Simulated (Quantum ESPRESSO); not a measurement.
# ZnS: the gap against the share of exact exchange, part 2 of 3

Aim: the gap of ZnS for a series of mixing parameters, and the slope.

Quantum ESPRESSO 7.5; DFT PBE, scalar-relativistic, plane waves, PseudoDojo norm-conserving pseudopotentials, table sr-pbe-0.4.1-standard (the session's first sound run).

So far, gap on the ground-state mesh (eV): step 2 (ground state) 2.11.

The database entry behind the starting cell differs from later determinations by our own check (about 0.1 % short), so it need not match the best structure at ambient conditions.

## 3. Hybrid run, α = 0.01

A share α of the semilocal exchange (in the screened form, of its short-range part) is replaced by exact exchange; cell, mesh and files are the same in all hybrid runs, which are listed by α.

This step: DFT HSE-type hybrid, scalar-relativistic, plane waves, PseudoDojo norm-conserving pseudopotentials, table sr-pbe-0.4.1-standard (Quantum ESPRESSO 7.5).

Contents of scf.in:

```
&control
   calculation = 'scf'
   prefix = 'x'
   outdir = './tmp'
   pseudo_dir = './pseudo'
   tprnfor = .false.
   tstress = .false.
/
&system
   ibrav = 0
   nat = 2
   ntyp = 2
   ecutwfc = 84.0
   input_dft = 'hse'
   occupations = 'fixed'
   nbnd = 15
   nqx1 = 3
   nqx2 = 3
   nqx3 = 3
   ecutfock = 126
   exx_fraction = 0.01
/
&electrons
   conv_thr = 1.0d-08
   mixing_beta = 0.7
   electron_maxstep = 100
/
ATOMIC_SPECIES
 Zn     65.3800  Zn.upf
 S      32.0600  S.upf
CELL_PARAMETERS angstrom
     0.000000000    2.702000000    2.702000000
     2.702000000    0.000000000    2.702000000
     2.702000000    2.702000000    0.000000000
ATOMIC_POSITIONS crystal
 Zn     0.750000000   0.750000000   0.750000000
 S      0.000000000   0.000000000   0.000000000
K_POINTS automatic
 6 6 6 0 0 0
```

Run with:

```
$ OMP_NUM_THREADS=1 mpirun -n 4 pw.x -nk 4 -in scf.in > scf.out
```

The log of the run:

```text
[banner, memory and clock lines left out]
Program PWSCF v.7.5

     IMPORTANT: XC functional enforced from input :
     Exchange-correlation= HSE
                           (   1   4  12   4   0   0   0)
     EXX-fraction              =        0.25
     Any further DFT definition will be discarded
     Please, verify this is what you really want

     EXX fraction changed:   0.01
     Message from routine setup :
     BEWARE: nonlinear core correction is not consistent with hybrid XC
     Message from routine setup:
     using ibrav=0 with symmetry is DISCOURAGED, use correct ibrav instead

     EXX: q-point mesh:     3    3    3
     EXX: setup a grid of 189 q-points centered on each k-point
     (set verbosity='high' to see the list)

     G-vector sticks info

     bravais-lattice index     =            0
     lattice parameter (alat)  =       7.2210  a.u.
     unit-cell volume          =     266.2457 (a.u.)^3
     number of atoms/cell      =            2
     number of atomic types    =            2
     number of electrons       =        26.00
     number of Kohn-Sham states=           15
     kinetic-energy cutoff     =      84.0000  Ry
     charge density cutoff     =     336.0000  Ry
     cutoff for Fock operator  =     126.0000  Ry
     scf convergence threshold =      1.0E-08
     mixing beta               =       0.7000
     number of iterations used =            8  plain     mixing
     Exchange-correlation= HSE
                           (   1   4  12   4   0   0   0)
     EXX-fraction              =        0.01

     celldm(1)=   7.221031  celldm(2)=   0.000000  celldm(3)=   0.000000
     celldm(4)=   0.000000  celldm(5)=   0.000000  celldm(6)=   0.000000

     crystal axes: (cart. coord. in units of alat)
               a(1) = (   0.000000   0.707107   0.707107 )
               a(2) = (   0.707107   0.000000   0.707107 )
               a(3) = (   0.707107   0.707107   0.000000 )

     reciprocal axes: (cart. coord. in units 2 pi/alat)
               b(1) = ( -0.707107  0.707107  0.707107 )
               b(2) = (  0.707107 -0.707107  0.707107 )
               b(3) = (  0.707107  0.707107 -0.707107 )

     PseudoPot. # 1 for Zn read from file:
     ./pseudo/Zn.upf
     Pseudo is Norm-conserving + core correction, Zval = 20.0
     Using radial grid of 1326 points,  6 beta functions with:
                l(1) =   0
                l(2) =   0
                l(3) =   1
                l(4) =   1
                l(5) =   2
                l(6) =   2

     PseudoPot. # 2 for S  read from file:
     ./pseudo/S.upf
     Pseudo is Norm-conserving + core correction, Zval =  6.0
     Using radial grid of 1146 points,  6 beta functions with:
                l(1) =   0
                l(2) =   0
                l(3) =   1
                l(4) =   1
                l(5) =   2
                l(6) =   2

     atomic species   valence    mass     pseudopotential
     Zn               20.00    65.38000     Zn( 1.00)
     S                 6.00    32.06000     S ( 1.00)

     24 Sym. Ops. (no inversion) found

   Cartesian axes

     site n.     atom                  positions (alat units)
         1        Zn     tau(   1) = (   1.0606602   1.0606602   1.0606602  )
         2        S      tau(   2) = (   0.0000000   0.0000000   0.0000000  )

     number of k points=    16
                       cart. coord. in units 2pi/alat
        k(    1) = (   0.0000000   0.0000000   0.0000000), wk =   0.0092593
        k(    2) = (   0.1178511   0.1178511  -0.1178511), wk =   0.0740741
        k(    3) = (   0.2357023   0.2357023  -0.2357023), wk =   0.0740741
        k(    4) = (  -0.3535534  -0.3535534   0.3535534), wk =   0.0370370
        k(    5) = (   0.2357023   0.0000000  -0.0000000), wk =   0.0555556
        k(    6) = (   0.3535534   0.1178511  -0.1178511), wk =   0.2222222
        k(    7) = (  -0.2357023  -0.4714045   0.4714045), wk =   0.2222222
        k(    8) = (  -0.1178511  -0.3535534   0.3535534), wk =   0.2222222
        k(    9) = (   0.0000000  -0.2357023   0.2357023), wk =   0.1111111
        k(   10) = (   0.4714045   0.0000000  -0.0000000), wk =   0.0555556
        k(   11) = (  -0.1178511  -0.5892557   0.5892557), wk =   0.2222222
        k(   12) = (  -0.0000000  -0.4714045   0.4714045), wk =   0.1111111
        k(   13) = (  -0.7071068   0.0000000   0.0000000), wk =   0.0277778
        k(   14) = (  -0.2357023  -0.4714045   0.7071068), wk =   0.2222222
        k(   15) = (  -0.1178511  -0.3535534   0.5892557), wk =   0.2222222
        k(   16) = (  -0.7071068   0.2357023   0.0000000), wk =   0.1111111

     Dense  grid:    27581 G-vectors     FFT dimensions: (  45,  45,  45)

     EXX: ACE will be initialized later

     Initial potential from superposition of free atoms

     starting charge      25.9998, renormalised to      26.0000
     Starting wfcs are   14 randomized atomic wfcs +    1 random wfcs

     per-process dynamical memory:    24.9 Mb

     Self-consistent Calculation

     iteration #  1     ecut=    84.00 Ry     beta= 0.70
     Davidson diagonalization with overlap
     ethr =  1.00E-02,  avg # of iterations =  4.8

     Threshold (ethr) on eigenvalues was too large:
     Diagonalizing with lowered threshold

     Davidson diagonalization with overlap
     ethr =  3.91E-04,  avg # of iterations =  1.4

     total energy              =    -440.23842088 Ry
     estimated scf accuracy    <       0.09901084 Ry

     iteration #  2     ecut=    84.00 Ry     beta= 0.70
     Davidson diagonalization with overlap
     ethr =  3.81E-04,  avg # of iterations =  2.2

     total energy              =    -440.26751432 Ry
     estimated scf accuracy    <       0.04528896 Ry

     iteration #  3     ecut=    84.00 Ry     beta= 0.70
     Davidson diagonalization with overlap
     ethr =  1.74E-04,  avg # of iterations =  2.0

     total energy              =    -440.27686657 Ry
     estimated scf accuracy    <       0.00054225 Ry

     iteration #  4     ecut=    84.00 Ry     beta= 0.70
     Davidson diagonalization with overlap
     ethr =  2.09E-06,  avg # of iterations =  3.8

     total energy              =    -440.27695355 Ry
     estimated scf accuracy    <       0.00004778 Ry

     iteration #  5     ecut=    84.00 Ry     beta= 0.70
     Davidson diagonalization with overlap
     ethr =  1.84E-07,  avg # of iterations =  2.0

     total energy              =    -440.27695844 Ry
     estimated scf accuracy    <       0.00000233 Ry

     iteration #  6     ecut=    84.00 Ry     beta= 0.70
     Davidson diagonalization with overlap
     ethr =  8.94E-09,  avg # of iterations =  2.1

[...]
1.4795   1.7451   2.7264   4.1636   5.7819  11.7418  13.8755

          k =-0.7071 0.0000 0.0000 (  3442 PWs)   bands (ev):

  -117.5904 -71.7524 -71.7523 -71.7523  -4.5924   0.9412   1.3113   1.3113
     1.5394   1.6827   2.7499   5.0893   5.0893  10.7134  11.3767

          k =-0.2357-0.4714 0.7071 (  3470 PWs)   bands (ev):

  -117.5904 -71.7523 -71.7523 -71.7523  -4.8517   1.0606   1.1479   1.2651
     1.4877   1.5405   3.3264   4.8737   5.7983  12.5798  12.7401

          k =-0.1179-0.3536 0.5893 (  3460 PWs)   bands (ev):

  -117.5904 -71.7524 -71.7523 -71.7523  -4.6709   1.1009   1.1892   1.4131
     1.4548   1.7789   2.6264   4.5032   5.4310  12.6409  13.2293

          k =-0.7071 0.2357 0.0000 (  3442 PWs)   bands (ev):

  -117.5904 -71.7524 -71.7523 -71.7523  -4.5880   1.0594   1.2626   1.3496
     1.4876   1.8201   2.7303   4.6870   4.7120  12.1478  12.6455

     highest occupied, lowest unoccupied level (ev):     7.3048    9.4169

!    total energy              =    -440.27695934 Ry
     estimated scf accuracy    <          9.9E-09 Ry

     convergence has been achieved in   7 iterations

     Using ACE for calculation of exact exchange

     EXX grid:     6375 G-vectors     FFT dimensions: (  25,  25,  25)
     ACE projected onto    15 (nbndproj) and applied to    15 (nbnd) bands

     EXX: now go back to refine exchange calculation

     per-process dynamical memory:   730.3 Mb

     Self-consistent Calculation

     iteration #  1     ecut=    84.00 Ry     beta= 0.70
     Davidson diagonalization with overlap
     ethr =  3.67E-10,  avg # of iterations =  6.6

     total energy              =    -440.19394902 Ry
     estimated scf accuracy    <       0.00000277 Ry

     iteration #  2     ecut=    84.00 Ry     beta= 0.70
     Davidson diagonalization with overlap
     ethr =  1.06E-08,  avg # of iterations =  2.0

     total energy              =    -440.19394921 Ry
     estimated scf accuracy    <       0.00000038 Ry

     iteration #  3     ecut=    84.00 Ry     beta= 0.70
     Davidson diagonalization with overlap
     ethr =  1.46E-09,  avg # of iterations =  2.0

     total energy              =    -440.19394930 Ry
     estimated scf accuracy    <       0.00000010 Ry

     iteration #  4     ecut=    84.00 Ry     beta= 0.70
     Davidson diagonalization with overlap
     ethr =  3.96E-10,  avg # of iterations =  2.0

     End of self-consistent calculation

          k = 0.0000 0.0000 0.0000 (  3479 PWs)   bands (ev):

[...]
k = 0.1179 0.1179-0.1179 (  3482 PWs)   bands (ev):

[...]
k = 0.2357 0.2357-0.2357 (  3464 PWs)   bands (ev):

[...]
k =-0.3536-0.3536 0.3536 (  3444 PWs)   bands (ev):

[...]
k = 0.2357 0.0000-0.0000 (  3479 PWs)   bands (ev):

[...]
k = 0.3536 0.1179-0.1179 (  3486 PWs)   bands (ev):

[...]
k =-0.2357-0.4714 0.4714 (  3455 PWs)   bands (ev):

[...]
k =-0.1179-0.3536 0.3536 (  3461 PWs)   bands (ev):

[...]
k = 0.0000-0.2357 0.2357 (  3475 PWs)   bands (ev):

[...]
k = 0.4714 0.0000-0.0000 (  3463 PWs)   bands (ev):

[...]
k =-0.1179-0.5893 0.5893 (  3448 PWs)   bands (ev):

[...]
k =-0.0000-0.4714 0.4714 (  3468 PWs)   bands (ev):

[...]
k =-0.7071 0.0000 0.0000 (  3442 PWs)   bands (ev):

[...]
k =-0.2357-0.4714 0.7071 (  3470 PWs)   bands (ev):

[...]
k =-0.1179-0.3536 0.5893 (  3460 PWs)   bands (ev):

[...]
k =-0.7071 0.2357 0.0000 (  3442 PWs)   bands (ev):

[...]
highest occupied, lowest unoccupied level (ev):     7.2773    9.4390

!    total energy              =    -440.19394932 Ry
     estimated scf accuracy    <          4.9E-10 Ry

     convergence has been achieved in   4 iterations

     Using ACE for calculation of exact exchange
     ACE projected onto    15 (nbndproj) and applied to    15 (nbnd) bands

     total energy              =    -440.19394939 Ry
     Harris-Foulkes estimate   =    -440.19394939 Ry
     est. exchange err (dexx)  =       0.00000006 Ry
     - averaged Fock potential =       0.73283058 Ry
     + Fock energy (ACE)       =      -0.36643674 Ry

     EXX: now go back to refine exchange calculation

     per-process dynamical memory:   726.7 Mb

     Self-consistent Calculation

     iteration #  1     ecut=    84.00 Ry     beta= 0.70
     Davidson diagonalization with overlap
     ethr =  3.96E-10,  avg # of iterations =  1.0

     Threshold (ethr) on eigenvalues was too large:
     Diagonalizing with lowered threshold

     Davidson diagonalization with overlap
     ethr =  2.14E-12,  avg # of iterations =  2.4

     End of self-consistent calculation

          k = 0.0000 0.0000 0.0000 (  3479 PWs)   bands (ev):

[...]
k = 0.1179 0.1179-0.1179 (  3482 PWs)   bands (ev):

[...]
k = 0.2357 0.2357-0.2357 (  3464 PWs)   bands (ev):

[...]
k =-0.3536-0.3536 0.3536 (  3444 PWs)   bands (ev):

[...]
k = 0.2357 0.0000-0.0000 (  3479 PWs)   bands (ev):

[...]
k = 0.3536 0.1179-0.1179 (  3486 PWs)   bands (ev):

[...]
k =-0.2357-0.4714 0.4714 (  3455 PWs)   bands (ev):

[...]
k =-0.1179-0.3536 0.3536 (  3461 PWs)   bands (ev):

[...]
k = 0.0000-0.2357 0.2357 (  3475 PWs)   bands (ev):

  -117.8488 -71.9583 -71.9582 -71.9581  -5.4103   0.9337   0.9631   0.9807
     1.3571   1.4023   4.5219   5.8716   6.8988  11.5790  13.5825

          k = 0.4714 0.0000-0.0000 (  3463 PWs)   bands (ev):

  -117.8487 -71.9583 -71.9582 -71.9582  -5.0201   0.8437   1.1200   1.1200
     1.3697   1.4340   3.7871   5.5319   5.5319  11.2496  11.8068

          k =-0.1179-0.5893 0.5893 (  3448 PWs)   bands (ev):

  -117.8488 -71.9583 -71.9582 -71.9582  -4.7505   0.9252   1.1682   1.2083
     1.4330   1.5648   2.9126   4.7006   5.3600  11.3050  12.4215

          k =-0.0000-0.4714 0.4714 (  3468 PWs)   bands (ev):

  -117.8487 -71.9583 -71.9583 -71.9582  -4.7423   0.9947   1.1255   1.3208
     1.3930   1.6637   2.6845   4.1257   5.7500  11.7606  13.9024

          k =-0.7071 0.0000 0.0000 (  3442 PWs)   bands (ev):

  -117.8488 -71.9583 -71.9582 -71.9582  -4.6626   0.8644   1.2258   1.2258
     1.4525   1.5986   2.7001   5.0548   5.0548  10.7243  11.3954

          k =-0.2357-0.4714 0.7071 (  3470 PWs)   bands (ev):

  -117.8488 -71.9583 -71.9582 -71.9582  -4.9228   0.9797   1.0636   1.1821
     1.4014   1.4557   3.2817   4.8403   5.7689  12.6056  12.7575

          k =-0.1179-0.3536 0.5893 (  3460 PWs)   bands (ev):

  -117.8488 -71.9583 -71.9583 -71.9582  -4.7416   1.0179   1.1048   1.3271
     1.3691   1.6955   2.5842   4.4675   5.4001  12.6640  13.2482

          k =-0.7071 0.2357 0.0000 (  3442 PWs)   bands (ev):

  -117.8488 -71.9583 -71.9582 -71.9582  -4.6583   0.9787   1.1769   1.2649
     1.4012   1.7358   2.6870   4.6551   4.6752  12.1612  12.6696

     highest occupied, lowest unoccupied level (ev):     7.2772    9.4391

!    total energy              =    -440.19394939 Ry
     estimated scf accuracy    <          8.1E-10 Ry

     convergence has been achieved in   1 iterations

     Using ACE for calculation of exact exchange
     ACE projected onto    15 (nbndproj) and applied to    15 (nbnd) bands
     BEWARE: negative dexx:  -0.191E-10

!!   total energy              =    -440.19394939 Ry
     Harris-Foulkes estimate   =    -440.19394939 Ry
     est. exchange err (dexx)  =          1.9E-11 Ry
     - averaged Fock potential =       0.73287316 Ry
     + Fock energy (ACE)       =      -0.36643641 Ry

     EXX self-consistency reached

     XML data file, charge density, pseudopotentials, collected wavefunctions
```

Wall time 37 s (4 MPI ranks of Arm Neoverse V1, shared host); peak memory 0.74 GiB; 2.4 min of CPU time.

Numbers from this step:

* free energy: -5989.1438 eV
* energy per atom: -2994.5719 eV
* gap on the mesh of this run: 2.162 eV

At α = 0.01 the gap is 2.162 eV.

## 4. Hybrid run, α = 0.05

The geometry of step 3 again, with the exact exchange changed.

Changes to scf.in since step 3:

```diff
@@ -20,3 +20,3 @@
    ecutfock = 126
-   exx_fraction = 0.01
+   exx_fraction = 0.05
 /
```

The log of the run:

```text
[banner, memory and clock lines left out]
Program PWSCF v.7.5

     IMPORTANT: XC functional enforced from input :
     Exchange-correlation= HSE
                           (   1   4  12   4   0   0   0)
     EXX-fraction              =        0.25
     Any further DFT definition will be discarded
     Please, verify this is what you really want

     EXX fraction changed:   0.05
     Message from routine setup :
     BEWARE: nonlinear core correction is not consistent with hybrid XC
[...]
estimated scf accuracy    <          9.5E-10 Ry

     convergence has been achieved in   3 iterations

     Using ACE for calculation of exact exchange
     ACE projected onto    15 (nbndproj) and applied to    15 (nbnd) bands

!!   total energy              =    -439.86220114 Ry
     Harris-Foulkes estimate   =    -439.86220114 Ry
     est. exchange err (dexx)  =          4.4E-09 Ry
     - averaged Fock potential =       3.66607861 Ry
     + Fock energy (ACE)       =      -1.83306004 Ry

     EXX self-consistency reached

     XML data file, charge density, pseudopotentials, collected wavefunctions
```

Run time: 38 s. Hardware: 4 MPI ranks; peak memory 0.74 GiB.

At α = 0.05 the gap is 2.362 eV, +200 meV from α = 0.01.

## 5. Hybrid run, α = 0.1

Against step 4, at the same geometry, the exact exchange changes.

Changes to scf.in since step 4:

```diff
@@ -20,3 +20,3 @@
    ecutfock = 126
-   exx_fraction = 0.05
+   exx_fraction = 0.1
 /
```

The log of the run:

```text
[banner, memory and clock lines left out]
Program PWSCF v.7.5

     IMPORTANT: XC functional enforced from input :
     Exchange-correlation= HSE
                           (   1   4  12   4   0   0   0)
     EXX-fraction              =        0.25
     Any further DFT definition will be discarded
     Please, verify this is what you really want

     EXX fraction changed:   0.10
     Message from routine setup :
     BEWARE: nonlinear core correction is not consistent with hybrid XC
[...]
convergence has been achieved in   2 iterations

     Using ACE for calculation of exact exchange
     ACE projected onto    15 (nbndproj) and applied to    15 (nbnd) bands
     BEWARE: negative dexx:  -0.111E-08

!!   total energy              =    -439.44816394 Ry
     Harris-Foulkes estimate   =    -439.44816394 Ry
     est. exchange err (dexx)  =          1.1E-09 Ry
     - averaged Fock potential =       7.33654526 Ry
     + Fock energy (ACE)       =      -3.66827976 Ry

     EXX self-consistency reached

     XML data file, charge density, pseudopotentials, collected wavefunctions
```

Run time: 49 s. Hardware: 4 MPI ranks; peak memory 0.74 GiB; 3.3 min of CPU time.

At α = 0.1 the gap is 2.616 eV, +253 meV from α = 0.05.

## 6. Hybrid run, α = 0.15

Against step 5, at the same geometry, the exact exchange changes.

Changes to scf.in since step 5:

```diff
@@ -20,3 +20,3 @@
    ecutfock = 126
-   exx_fraction = 0.1
+   exx_fraction = 0.15
 /
```

The log of the run:

```text
[banner, memory and clock lines left out]
Program PWSCF v.7.5

     IMPORTANT: XC functional enforced from input :
     Exchange-correlation= HSE
                           (   1   4  12   4   0   0   0)
     EXX-fraction              =        0.25
     Any further DFT definition will be discarded
     Please, verify this is what you really want

     EXX fraction changed:   0.15
     Message from routine setup :
     BEWARE: nonlinear core correction is not consistent with hybrid XC
[...]
estimated scf accuracy    <          6.1E-09 Ry

     convergence has been achieved in   2 iterations

     Using ACE for calculation of exact exchange
     ACE projected onto    15 (nbndproj) and applied to    15 (nbnd) bands

!!   total energy              =    -439.03483489 Ry
     Harris-Foulkes estimate   =    -439.03483489 Ry
     est. exchange err (dexx)  =          7.9E-10 Ry
     - averaged Fock potential =      11.01106644 Ry
     + Fock energy (ACE)       =      -5.50556178 Ry

     EXX self-consistency reached

     XML data file, charge density, pseudopotentials, collected wavefunctions
```

Elapsed: 50 s, on 4 MPI ranks; peak memory 0.74 GiB.

At α = 0.15 the gap is 2.872 eV, +256 meV from α = 0.1.

## 7. Hybrid run, α = 0.2

The geometry of step 6 again, with the exact exchange changed.

Changes to scf.in since step 6:

```diff
@@ -20,3 +20,3 @@
    ecutfock = 126
-   exx_fraction = 0.15
+   exx_fraction = 0.2
 /
```

The log of the run:

```text
[banner, memory and clock lines left out]
Program PWSCF v.7.5

     IMPORTANT: XC functional enforced from input :
     Exchange-correlation= HSE
                           (   1   4  12   4   0   0   0)
     EXX-fraction              =        0.25
     Any further DFT definition will be discarded
     Please, verify this is what you really want

     EXX fraction changed:   0.20
     Message from routine setup :
     BEWARE: nonlinear core correction is not consistent with hybrid XC
[...]
convergence has been achieved in   1 iterations

     Using ACE for calculation of exact exchange
     ACE projected onto    15 (nbndproj) and applied to    15 (nbnd) bands
     BEWARE: negative dexx:  -0.140E-08

!!   total energy              =    -438.62220178 Ry
     Harris-Foulkes estimate   =    -438.62220179 Ry
     est. exchange err (dexx)  =          1.4E-09 Ry
     - averaged Fock potential =      14.68984638 Ry
     + Fock energy (ACE)       =      -7.34493906 Ry

     EXX self-consistency reached

     XML data file, charge density, pseudopotentials, collected wavefunctions
```

Wall time 61 s (4 MPI ranks); peak memory 0.74 GiB.

At α = 0.2 the gap is 3.132 eV, +260 meV from α = 0.15.

(Part 2 of 3 ends here.)

[Launcher and loader lines and one remark on files are left out of these logs.]

[Logs are printed without paths, hosts, clocks, repeated set-up lines and the standing remarks that a program may print on its own settings, such as how far it seeks lower states.]

[Hosts, paths, dates, database ids (printed as entryN), source tags and the programs' standing remarks are cut or masked in the printed files.]
